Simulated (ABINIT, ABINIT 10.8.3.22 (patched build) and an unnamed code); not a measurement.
## MgS (F-43m): Bethe-Salpeter spectra with ABINIT

Aim: the absorption spectrum of MgS (F-43m) with electron-hole interaction, and what each part of the kernel does.

Method: LDA and many-body steps on it, plane waves, in ABINIT 10.8.3.22 (patched build) and the unnamed code.

## 1. Starting point

Symmetry: F-43m, No. 216, cubic system. The conventional cell has a = 5.666 Å, b = 5.666 Å, c = 5.666 Å, α = 90.00°, β = 90.00°, γ = 90.00°. Nearest to Mg lie 4 S at 2.45 Å. S has 4 Mg at 2.45 Å nearest. Farther neighbours and most contacts between anions are not listed.

The cell and positions are those that the Materials Project relaxed with its own functionals (PBE, PBE+U or r2SCAN), kept fixed. This is not the form that MgS usually takes at ambient conditions.

## 2. Empty states on the mesh, 4×4×4 mesh, 34 bands

This step: ABINIT 10.8.3.22 (patched build); DFT, LDA, plane waves, norm-conserving pseudopotentials.

The sums over transitions need many empty states on a uniform mesh; this step solves for them.

Input file run.abi:

```
acell 3*1.0 Angstrom
rprim 
  -0.000000000000 2.833120046800 2.833120046800
  2.833120046800 -0.000000000000 2.833120046800
  2.833120046800 2.833120046800 -0.000000000000
ntypat 2
znucl 12 16
natom 2
typat 1 2
xred 
  0.000000000000 0.000000000000 0.000000000000
  0.750000000000 0.750000000000 0.750000000000
pp_dirpath "pseudos"
pseudos "Mg.upf, S.upf"
ecut 38
ngkpt 4 4 4
nshiftk 1
shiftk 0 0 0
kptopt 1
chksymbreak 0
iscf -2
irdden 1
istwfk *1
nband 34
nbdbuf 4
tolwfr 1e-09
nstep 60
prtvol 0
indata_prefix "in"
outdata_prefix "out"
tmpdata_prefix "tmp"
```

The run is started by

```bash
$ abinit run.abi > log
```

Numbers of over 12 decimals in the logs are rounded to 6 here.

Log:

```text
.Version 10.8.3.22 of ABINIT. v10.8.2 released Aug 2026.

 Symmetries : space group F-4 3 m (#216); Bravais cF (face-center cubic)
[... echo of the input left out ...]
== DATASET  1 ==================================================================
-   mpi_nproc: 1, omp_nthreads: -1 (-1 if OMP is not activated)

--- !DatasetInfo
iteration_state: {dtset: 1, }
dimensions: {natom: 2, nkpt: 8, mband: 34, nsppol: 1, nspinor: 1, nspden: 1, mpw: 3479, }
cutoff_energies: {ecut:  38.0, pawecutdg:  -1.0, }
[...]
0.55032    0.55032    0.67554    0.92691    0.92691    0.92691    0.97936    0.97936
   0.97936    0.98531    0.98531    1.18207    1.18207    1.18207    1.35895    1.35899
   1.35901    1.40893
 prteigrs : prtvol=0 or 1, do not print more k-points.

== END DATASET(S) ==============================================================
================================================================================

 -outvars: echo values of variables after computation  --------
            nband          34
             nkpt           8
          spgroup         216
 [... the other variables as echoed above ...]

 Calculation completed.
```

It took 12 s on 1 MPI rank of Arm Neoverse V2, shared host; peak memory 0.07 GiB.

Numbers from this step:

* gap: 3.165 eV
* k of the valence top: 0, 0, 0
* k of the conduction bottom: 0, 0, 0
* least direct gap: 3.165 eV
* k points computed: 8
* lowest point of the top converged band, above the valence top: 29.16 eV

On this mesh the gap is 3.165 eV.

The density comes from a self-consistent run that is not shown.

## 3. Screening, 4×4×4 mesh, 30 bands, screening to 98 eV

The RPA dielectric matrix is built and inverted for each q.

This step: RPA screening on LDA, plane waves, norm-conserving pseudopotentials.

run.abi: that of step 2 with these lines changed.

```diff
@@ -20,10 +20,11 @@
 chksymbreak 0
-iscf -2
-irdden 1
 istwfk *1
-nband 34
-nbdbuf 4
-tolwfr 1e-09
-nstep 60
-prtvol 0
+occopt 1
+irdwfk 1
+optdriver 3
+nband 30
+ecuteps 3.6
+inclvkb 2
+awtr 1
+symchi 1
 indata_prefix "in"
```

The run is started by

```bash
$ abinit run.abi > log
```

Log:

```text
.Version 10.8.3.22 of ABINIT. v10.8.2 released Aug 2026.

 Symmetries : space group F-4 3 m (#216); Bravais cF (face-center cubic)
[... echo of the input left out ...]
== DATASET  1 ==================================================================
-   mpi_nproc: 1, omp_nthreads: -1 (-1 if OMP is not activated)

--- !DatasetInfo
iteration_state: {dtset: 1, }
dimensions: {natom: 2, nkpt: 8, mband: 30, nsppol: 1, nspinor: 1, nspden: 1, mpw: 3479, }
cutoff_energies: {ecut:  38.0, pawecutdg:  -1.0, }
[...]
--------------------------------------------------------------------------------
[... chi0 elements left out ...]
 For q-point:  0.000010 0.000020 0.000030
  dielectric constant =   4.3604
  dielectric constant without local fields =   5.1411

  Average fulfillment of the sum rule on Im[epsilon] for q-point    1 :     31.43  [%]
[... wings left out ...]
  q-point number  2        q = ( 0.250000, 0.000000, 0.000000) [r.l.u.]
--------------------------------------------------------------------------------
[... chi0 elements left out ...]
  Average fulfillment of the sum rule on Im[epsilon] for q-point    2 :     45.54  [%]

 [... 6 further q-points ...]
```

Wall time 8.4 s (1 MPI rank); peak memory 0.17 GiB.

Numbers from this step:

```yaml
eps_infinity_with_local_fields_on_this_mesh_along_the_program_s_q_direction: 4.360
the_same_without_local_fields: 5.141
plasma_frequency: 22.02 eV
plane_waves_in_the_screening_matrix: 113
```

Local fields lower ε∞ by 15 %. On a Γ-centred mesh this coarse the value itself is usually too large, while a short band sum pulls it down.

## 4. Self-energy, 4×4×4 mesh, 30 bands, screening to 98 eV

The self-energy is evaluated for the states that the input lists, and the levels follow from it, in one-shot runs by the linearised quasiparticle equation.

This step: G0W0 on LDA, plane waves, norm-conserving pseudopotentials.

run.abi: that of step 3 with these lines changed.

```diff
@@ -23,8 +23,15 @@
 irdwfk 1
-optdriver 3
+optdriver 4
 nband 30
+gwcalctyp 0
+ecutsigx 38
+symsigma 1
+nkptgw 1
+kptgw 
+  0.0000000000 0.0000000000 0.0000000000
+bdgw 
+  6 12
 ecuteps 3.6
-inclvkb 2
-awtr 1
-symchi 1
+irdscr 1
+ppmodel 1
 indata_prefix "in"
```

The run is started by

```bash
$ abinit run.abi > log
```

Log:

```text
.Version 10.8.3.22 of ABINIT. v10.8.2 released Aug 2026.

 Symmetries : space group F-4 3 m (#216); Bravais cF (face-center cubic)
[... echo of the input left out ...]
== DATASET  1 ==================================================================
-   mpi_nproc: 1, omp_nthreads: -1 (-1 if OMP is not activated)

--- !DatasetInfo
iteration_state: {dtset: 1, }
dimensions: {natom: 2, nkpt: 8, mband: 30, nsppol: 1, nspinor: 1, nspden: 1, mpw: 3479, }
cutoff_energies: {ecut:  38.0, pawecutdg:  -1.0, }
[...]
10   9.041 -10.175  -4.841  -3.388   0.813  -0.230  -8.593   1.582  10.623
       11   9.041 -10.175  -4.841  -3.388   0.813  -0.230  -8.593   1.582  10.623
       12   9.041 -10.175  -4.841  -3.388   0.813  -0.230  -8.593   1.582  10.623

== END DATASET(S) ==============================================================
================================================================================

 -outvars: echo values of variables after computation  --------
           etotal      0.0000000000E+00
            nband          30
             nkpt           8
          spgroup         216
 [... the other variables as echoed above ...]

 Calculation completed.
```

Run time: 2.9 s. Hardware: 1 MPI rank; peak memory 0.21 GiB.

This step gave:

```yaml
g0w0_gap_on_the_points_computed: 4.902 eV
starting_gap_on_the_mesh: 3.165 eV
k_of_the_valence_top: 0, 0, 0
k_of_the_conduction_bottom: 0, 0, 0
least_direct_g0w0_gap_on_the_computed_points: 4.902 eV
```

The gap on the mesh goes from 3.17 eV to 4.90 eV, a correction of +1.74 eV.

The gap opens by 1.737 eV; the next steps shift the empty bands rigidly by 1.737 eV.

## 5. Excitons

Light makes an electron and a hole together. The Bethe-Salpeter equation adds their screened attraction and their exchange, in a window of bands around the gap.

This step: Bethe-Salpeter equation on LDA with a scissors shift, plane waves, norm-conserving pseudopotentials.

run.abi: that of step 4 with these lines changed.

```diff
@@ -23,15 +23,17 @@
 irdwfk 1
-optdriver 4
-nband 30
-gwcalctyp 0
-ecutsigx 38
-symsigma 1
-nkptgw 1
-kptgw 
-  0.0000000000 0.0000000000 0.0000000000
-bdgw 
-  6 12
+optdriver 99
+bs_calctype 1
+mbpt_sciss 1.737 eV
+bs_loband 6
+nband 12
+bs_exchange_term 1
+bs_coulomb_term 11
+bs_coupling 0
+bs_algorithm 1
+bs_freq_mesh 0 11 0.1 eV
+zcut 0.15 eV
 ecuteps 3.6
+ecutwfn 19
+inclvkb 2
 irdscr 1
-ppmodel 1
 indata_prefix "in"
```

The run is started by

```bash
$ abinit run.abi > log
```

Log:

```text
.Version 10.8.3.22 of ABINIT. v10.8.2 released Aug 2026.

 Symmetries : space group F-4 3 m (#216); Bravais cF (face-center cubic)
[... echo of the input left out ...]
== DATASET  1 ==================================================================
-   mpi_nproc: 1, omp_nthreads: -1 (-1 if OMP is not activated)

--- !DatasetInfo
iteration_state: {dtset: 1, }
dimensions: {natom: 2, nkpt: 8, mband: 12, nsppol: 1, nspinor: 1, nspden: 1, mpw: 1243, }
cutoff_energies: {ecut:  19.0, pawecutdg:  -1.0, }
electrons: {nelect:   1.60000000E+01, charge:   0.00000000E+00, occopt:   1.00000000E+00, tsmear:   1.00000000E-02, }

 Exciton: Calculation of dielectric properties by solving the Bethe-Salpeter equation
 in frequency domain and reciprocal space on a transitions basis set.
 Based on a program developed by L. Reining, V. Olevano, F. Sottile,
 S. Albrecht, and G. Onida. Incorporated in ABINIT by M. Giantomassi.

.Using double precision arithmetic ; gwpc =  8

[... cell and pseudopotentials left out ...]
--------------------------------------------------------------------------------

 ==== K-mesh for the wavefunctions ====
 Number of points in the irreducible wedge :     8
[... list of points left out ...]
 Together with 24 symmetry operations and time-reversal symmetry
 yields    64 points in the full Brillouin Zone.

 ==== Q-mesh for the screening function ====
 Number of points in the irreducible wedge :     8
[... list of points left out ...]
 Together with 24 symmetry operations and time-reversal symmetry
 yields    64 points in the full Brillouin Zone.

 vcoul_init : cutoff-mode = AUXILIARY_FUNCTION
 q-points for optical limit:   1
     1)      0.000010    0.000020    0.000030
 setmesh: FFT mesh size selected  =    24x   24x   24
          total number of points  =        13824

 ==== Fundamental parameters for the solution of the Bethe-Salpeter equation: ====
 Algorithm: Direct diagonalization.
 Dimension of the v, W matrices,  npweps  = 113
 Cutoff for the wavefunctions,    npwwfn  = 1243
 Number of k-points in the IBZ,   nkibz   = 8
 Highest empty band included,     nband   = 12
 === Spin UP ===
 Number of resonant transitions          768
 Lowest occupied state                   6
 Highest occupied state                  8
 Lowest unoccupied state                 9
 Highest unoccupied state                12
 Minimum frequency [eV]           Emin    =   0.00
 Maximum frequency [eV]           Emax    =  11.00
 Frequency step [eV]              dE      =   0.10
 Lorentzian broadening [eV]       eta     =   0.15
 RPA L0 with KS energies and KS wavefunctions
 Scissors operator energy [eV] =          1.74
 Local fields effects (v term) included
 Excitonic effects (W term) included
 Full W_GG' included
 W is read from an external SCR file
 Resonant-only calculation (Hermitian case)

 Calculating epsilon_Macro(q-->0,w), along the following directions:
 q = (  0.983905  0.000000  0.000000) [r.l.u.]
 q = (  0.000000  0.983905  0.000000) [r.l.u.]
 q = (  0.000000  0.000000  0.983905) [r.l.u.]
 q = (  0.000000  0.852087  0.852087) [r.l.u.]
 q = (  0.852087  0.000000  0.852087) [r.l.u.]
 q = (  0.852087  0.852087  0.000000) [r.l.u.]
 Number of electrons calculated from density =   15.9570; Expected =   16.0000
 average of density, n =  0.051991
 r_s =    1.6621
 omega_plasma =   21.9948 [eV]

. Writing resonant excitonic Hamiltonian on file out_BSR; file size=   0.00 [Gb].
 Direct diagonalization of the resonant excitonic Hamiltonian, Matrix size= 768
. Using LAPACK sequential version.
 Excitonic eigenvalues in eV up to n=   32
   4.24312   4.24482   4.24599   5.70050   5.71917   5.72400   5.77125   5.81020
   5.81207   5.83651   5.83910   5.86144   5.95847   5.96493   5.96542   5.98366
   5.98440   5.98526   5.98841   5.98911   5.99394   5.99467   6.03141   6.03230
   6.03315   6.28573   6.28788   6.29775   6.30000   6.30043   6.30128   6.30364

 First excitonic eigenvalue=    4.24 [eV]
 Last  excitonic eigenvalue=   16.00 [eV]

 GW  direct gap       4.90  0.00 [eV]
 EXC direct gap       4.24  0.00 [eV]
 EXC binding energy   0.66  0.00 [eV]

 Excitonic eigenvalues up to the GW energy gap [eV]
  1 (  4.24  0.00)
  2 (  4.24  0.00)
  3 (  4.25  0.00)

 Macroscopic dielectric function:
 omega [eV] <KS_RPA_nlf>  <GW_RPA_nlf>  <BSE>
   0.0000   4.8893   0.0000   4.0083   0.0000   4.4599   0.0000
   0.1000   4.8906   0.0038   4.0088   0.0016   4.4608   0.0027
   0.2000   4.8944   0.0076   4.0103   0.0031   4.4634   0.0053
   0.3000   4.9007   0.0115   4.0130   0.0047   4.4678   0.0080
   0.4000   4.9097   0.0154   4.0166   0.0063   4.4741   0.0107
   0.5000   4.9212   0.0195   4.0214   0.0079   4.4821   0.0135
   0.6000   4.9355   0.0236   4.0272   0.0095   4.4920   0.0163
   0.7000   4.9526   0.0279   4.0341   0.0112   4.5038   0.0192
   0.8000   4.9726   0.0324   4.0421   0.0129   4.5175   0.0222
   0.9000   4.9956   0.0371   4.0512   0.0146   4.5333   0.0252

 Writing KS-RPA macroscopic dielectric function without local fields to file: out_RPA_NLF_MDF
 Writing GW-RPA macroscopic dielectric function without local fields to file: out_GW_NLF_MDF
 Writing EXC Macroscopic dielectric function to file: out_EXC_MDF

== END DATASET(S) ==============================================================
================================================================================

 -outvars: echo values of variables after computation  --------
           etotal      0.0000000000E+00
            nband          12
             nkpt           8
          spgroup         216
 [... the other variables as echoed above ...]

 Calculation completed.
```

Elapsed: 38 s, on 1 MPI rank; peak memory 0.08 GiB.

This step gave:

| Item | Value |
| --- | --- |
| direct gap of the transition levels | 4.902 eV |
| transitions in the window | 768 |
| first strong exciton (over a fiftieth of the strongest listed) | 4.243 eV |
| lowest state | 4.243 eV |
| binding of the lowest state below the direct gap | 0.6589 eV |
| Coulomb term of one mesh cell | 0.6569 eV |

The binding is 1.0 times the screened Coulomb term of one mesh cell (0.66 eV), so it is not shown settled.

The lowest state lies at 4.243 eV, 0.659 eV under the direct gap.

Lines within 3 meV are set at the lowest of them, and the highest group, which the list may cut short, is left out. Exciton lines, with heights relative to the strongest:

| position (eV) | lines merged | oscillator strength, relative |
| --- | --- | --- |
| 4.243 | 3 | 89 |
| 5.700 | 1 | 100 |
| 5.719 | 1 | 88 |
| 5.724 | 1 | 86 |
| 5.771 | 1 | 0.2 |
| 5.810 | 2 | 17 |
| 5.837 | 2 | 4.0 |
| 5.861 | 1 | 3.5 |
| 5.958 | 1 | 0.0 |
| 5.965 | 2 | 0.0 |

The ε₂ has structure finer than the step of the table below, so its rows give means over 0.25 eV, whole bins alone (the curve runs from 0 to 10.9 eV). Peaks (eV: height): BSE 4.200: 6.26, 5.700: 21.4, 6.800: 8.16, 7.600: 7.91, 9.300: 6.68; no electron-hole interaction 4.900: 3.49, 6.600: 11.0, 7.400: 14.2, 8.200: 10.9, 9.900: 9.17; Kohn-Sham, no shift 3.200: 3.33, 4.900: 11.1, 5.700: 15.2, 6.500: 11.2, 8.100: 9.69, 9.600: 5.75.

Mean over the three Cartesian directions of q; broadening 0.15 eV; transition window only. Limits: finite bands, cutoff and mesh; coarse k mesh; exciton not shown settled in the k mesh. Table of ε₂ by photon energy; means over each step:

| photon energy (eV) | BSE | no electron-hole interaction | Kohn-Sham, no shift |
| --- | --- | --- | --- |
| 0.25 | 0.00669 | 0.00392 | 0.00956 |
| 0.50 | 0.0136 | 0.00790 | 0.0195 |
| 0.75 | 0.0208 | 0.0120 | 0.0302 |
| 1.00 | 0.0286 | 0.0164 | 0.0422 |
| 1.25 | 0.0372 | 0.0210 | 0.0561 |
| 1.50 | 0.0470 | 0.0260 | 0.0732 |
| 1.75 | 0.0584 | 0.0315 | 0.0956 |
| 2.00 | 0.0722 | 0.0377 | 0.127 |
| 2.25 | 0.0895 | 0.0448 | 0.178 |
| 2.50 | 0.112 | 0.0530 | 0.279 |
| 2.75 | 0.143 | 0.0629 | 0.563 |
| 3.00 | 0.188 | 0.0752 | 1.83 |
| 3.25 | 0.262 | 0.0909 | 2.51 |
| 3.50 | 0.406 | 0.112 | 0.941 |
| 3.75 | 0.776 | 0.143 | 0.625 |
| 4.00 | 2.37 | 0.195 | 0.725 |
| 4.25 | 5.38 | 0.298 | 1.16 |
| 4.50 | 2.44 | 0.607 | 2.82 |
| 4.75 | 1.21 | 1.97 | 7.88 |
| 5.00 | 1.37 | 2.42 | 8.98 |
| 5.25 | 2.58 | 0.903 | 7.28 |
| 5.50 | 8.67 | 0.633 | 9.46 |
| 5.75 | 17.2 | 0.744 | 12.3 |
| 6.00 | 7.30 | 1.21 | 5.46 |
| 6.25 | 4.90 | 2.99 | 5.54 |
| 6.50 | 5.47 | 8.14 | 9.45 |
| 6.75 | 7.12 | 8.89 | 6.33 |
| 7.00 | 4.80 | 7.27 | 4.45 |
| 7.25 | 3.05 | 9.76 | 3.53 |
| 7.50 | 5.93 | 12.1 | 5.61 |
| 7.75 | 6.02 | 5.21 | 7.74 |
| 8.00 | 3.79 | 5.78 | 8.03 |
| 8.25 | 2.23 | 9.41 | 6.31 |
| 8.50 | 2.44 | 6.23 | 2.39 |
| 8.75 | 3.78 | 4.34 | 2.27 |
| 9.00 | 4.88 | 3.59 | 2.97 |
| 9.25 | 5.83 | 5.75 | 3.39 |
| 9.50 | 3.99 | 7.77 | 4.90 |
| 9.75 | 1.76 | 8.13 | 4.85 |
| 10.00 | 1.90 | 6.00 | 2.88 |
| 10.25 | 2.40 | 2.30 | 2.05 |
| 10.50 | 3.13 | 2.32 | 1.76 |
| 10.75 | 4.27 | 3.00 | 0.875 |

## 6. Triplet (no exchange term)

run.abi: that of step 5 with these lines changed.

```diff
@@ -27,4 +27,4 @@
 bs_loband 6
-nband 12
-bs_exchange_term 1
+nband 10
+bs_exchange_term 0
 bs_coulomb_term 11
@@ -32,3 +32,3 @@
 bs_algorithm 1
-bs_freq_mesh 0 11 0.1 eV
+bs_freq_mesh 0 9 0.05 eV
 zcut 0.15 eV
```

The run is started by

```bash
$ abinit run.abi > log
```

Log:

```text
.Version 10.8.3.22 of ABINIT. v10.8.2 released Aug 2026.

 Symmetries : space group F-4 3 m (#216); Bravais cF (face-center cubic)
[... echo of the input left out ...]
== DATASET  1 ==================================================================
-   mpi_nproc: 1, omp_nthreads: -1 (-1 if OMP is not activated)

--- !DatasetInfo
iteration_state: {dtset: 1, }
dimensions: {natom: 2, nkpt: 8, mband: 10, nsppol: 1, nspinor: 1, nspden: 1, mpw: 1243, }
cutoff_energies: {ecut:  19.0, pawecutdg:  -1.0, }
electrons: {nelect:   1.60000000E+01, charge:   0.00000000E+00, occopt:   1.00000000E+00, tsmear:   1.00000000E-02, }

 Exciton: Calculation of dielectric properties by solving the Bethe-Salpeter equation
 in frequency domain and reciprocal space on a transitions basis set.
 Based on a program developed by L. Reining, V. Olevano, F. Sottile,
 S. Albrecht, and G. Onida. Incorporated in ABINIT by M. Giantomassi.

.Using double precision arithmetic ; gwpc =  8

[... cell and pseudopotentials left out ...]
--------------------------------------------------------------------------------

 ==== K-mesh for the wavefunctions ====
 Number of points in the irreducible wedge :     8
[... list of points left out ...]
 Together with 24 symmetry operations and time-reversal symmetry
 yields    64 points in the full Brillouin Zone.

 ==== Q-mesh for the screening function ====
 Number of points in the irreducible wedge :     8
[... list of points left out ...]
 Together with 24 symmetry operations and time-reversal symmetry
 yields    64 points in the full Brillouin Zone.

 vcoul_init : cutoff-mode = AUXILIARY_FUNCTION
 q-points for optical limit:   1
     1)      0.000010    0.000020    0.000030
 setmesh: FFT mesh size selected  =    24x   24x   24
[...]
q = (  0.852087  0.852087  0.000000) [r.l.u.]
 Number of electrons calculated from density =   15.9570; Expected =   16.0000
 average of density, n =  0.051991
 r_s =    1.6621
 omega_plasma =   21.9948 [eV]

. Writing resonant excitonic Hamiltonian on file out_BSR; file size=   0.00 [Gb].
 Direct diagonalization of the resonant excitonic Hamiltonian, Matrix size= 384
. Using LAPACK sequential version.
 Excitonic eigenvalues in eV up to n=   32
   4.21718   4.21894   4.22022   5.62277   5.64738   5.65335   5.76723   5.80097
   5.80424   5.82397   5.82529   5.84333   5.95564   5.96376   5.96525   5.97682
   5.97724   5.98677   5.98775   5.98833   5.99339   5.99435   6.02432   6.02517
   6.02617   6.27815   6.28003   6.28989   6.29448   6.29640   6.29729   6.30456

 First excitonic eigenvalue=    4.22 [eV]
 Last  excitonic eigenvalue=   11.77 [eV]

 GW  direct gap       4.90  0.00 [eV]
 EXC direct gap       4.22  0.00 [eV]
 EXC binding energy   0.69  0.00 [eV]

 Excitonic eigenvalues up to the GW energy gap [eV]
  1 (  4.22  0.00)
  2 (  4.22  0.00)
  3 (  4.22  0.00)

 Macroscopic dielectric function:
 omega [eV] <KS_RPA_nlf>  <GW_RPA_nlf>  <BSE>
   0.0000   4.2504   0.0000   3.4737   0.0000   4.0342   0.0000
   0.0500   4.2507   0.0018   3.4738   0.0007   4.0344   0.0014
   0.1000   4.2516   0.0036   3.4741   0.0014   4.0351   0.0027
[...]
0.4000   4.2694   0.0144   3.4813   0.0057   4.0486   0.0109
   0.4500   4.2745   0.0163   3.4833   0.0065   4.0525   0.0123

 Writing KS-RPA macroscopic dielectric function without local fields to file: out_RPA_NLF_MDF
 Writing GW-RPA macroscopic dielectric function without local fields to file: out_GW_NLF_MDF
 Writing EXC Macroscopic dielectric function to file: out_EXC_MDF

== END DATASET(S) ==============================================================
================================================================================

 -outvars: echo values of variables after computation  --------
           etotal      0.0000000000E+00
            nband          10
             nkpt           8
          spgroup         216
 [... the other variables as echoed above ...]

 Calculation completed.
```

Elapsed: 10 s, on 1 MPI rank; peak memory 0.08 GiB.

The lowest triplet lies at 4.217 eV; without spin-orbit coupling triplets are dark, so no spectrum is read.

(Continued in part 2 of 3.)

[Paths, hosts, dates, memory and timing lines, banners, echoed tables and standing remarks are left out of the program output.]

[Logs are printed without paths, hosts, clocks, repeated set-up lines and the standing remarks that a program may print on its own settings, such as how far it seeks lower states.]

[Runs of the session that timed out or met a known fault of the program may be left out.]

[Hosts, paths, dates, database ids (printed as entryN), source tags and the programs' standing remarks are cut or masked in the printed files.]

[G0W0 gaps are taken among the corrected bands and points alone; a level outside them can change the order at an edge.]

[Where the unnamed code stands beside ABINIT at settings called matched, ABINIT's density can come from a denser mesh and the files from another edition; pairs whose starting gaps differed by over 0.03 eV were left out, so agreement reads better than it is.]
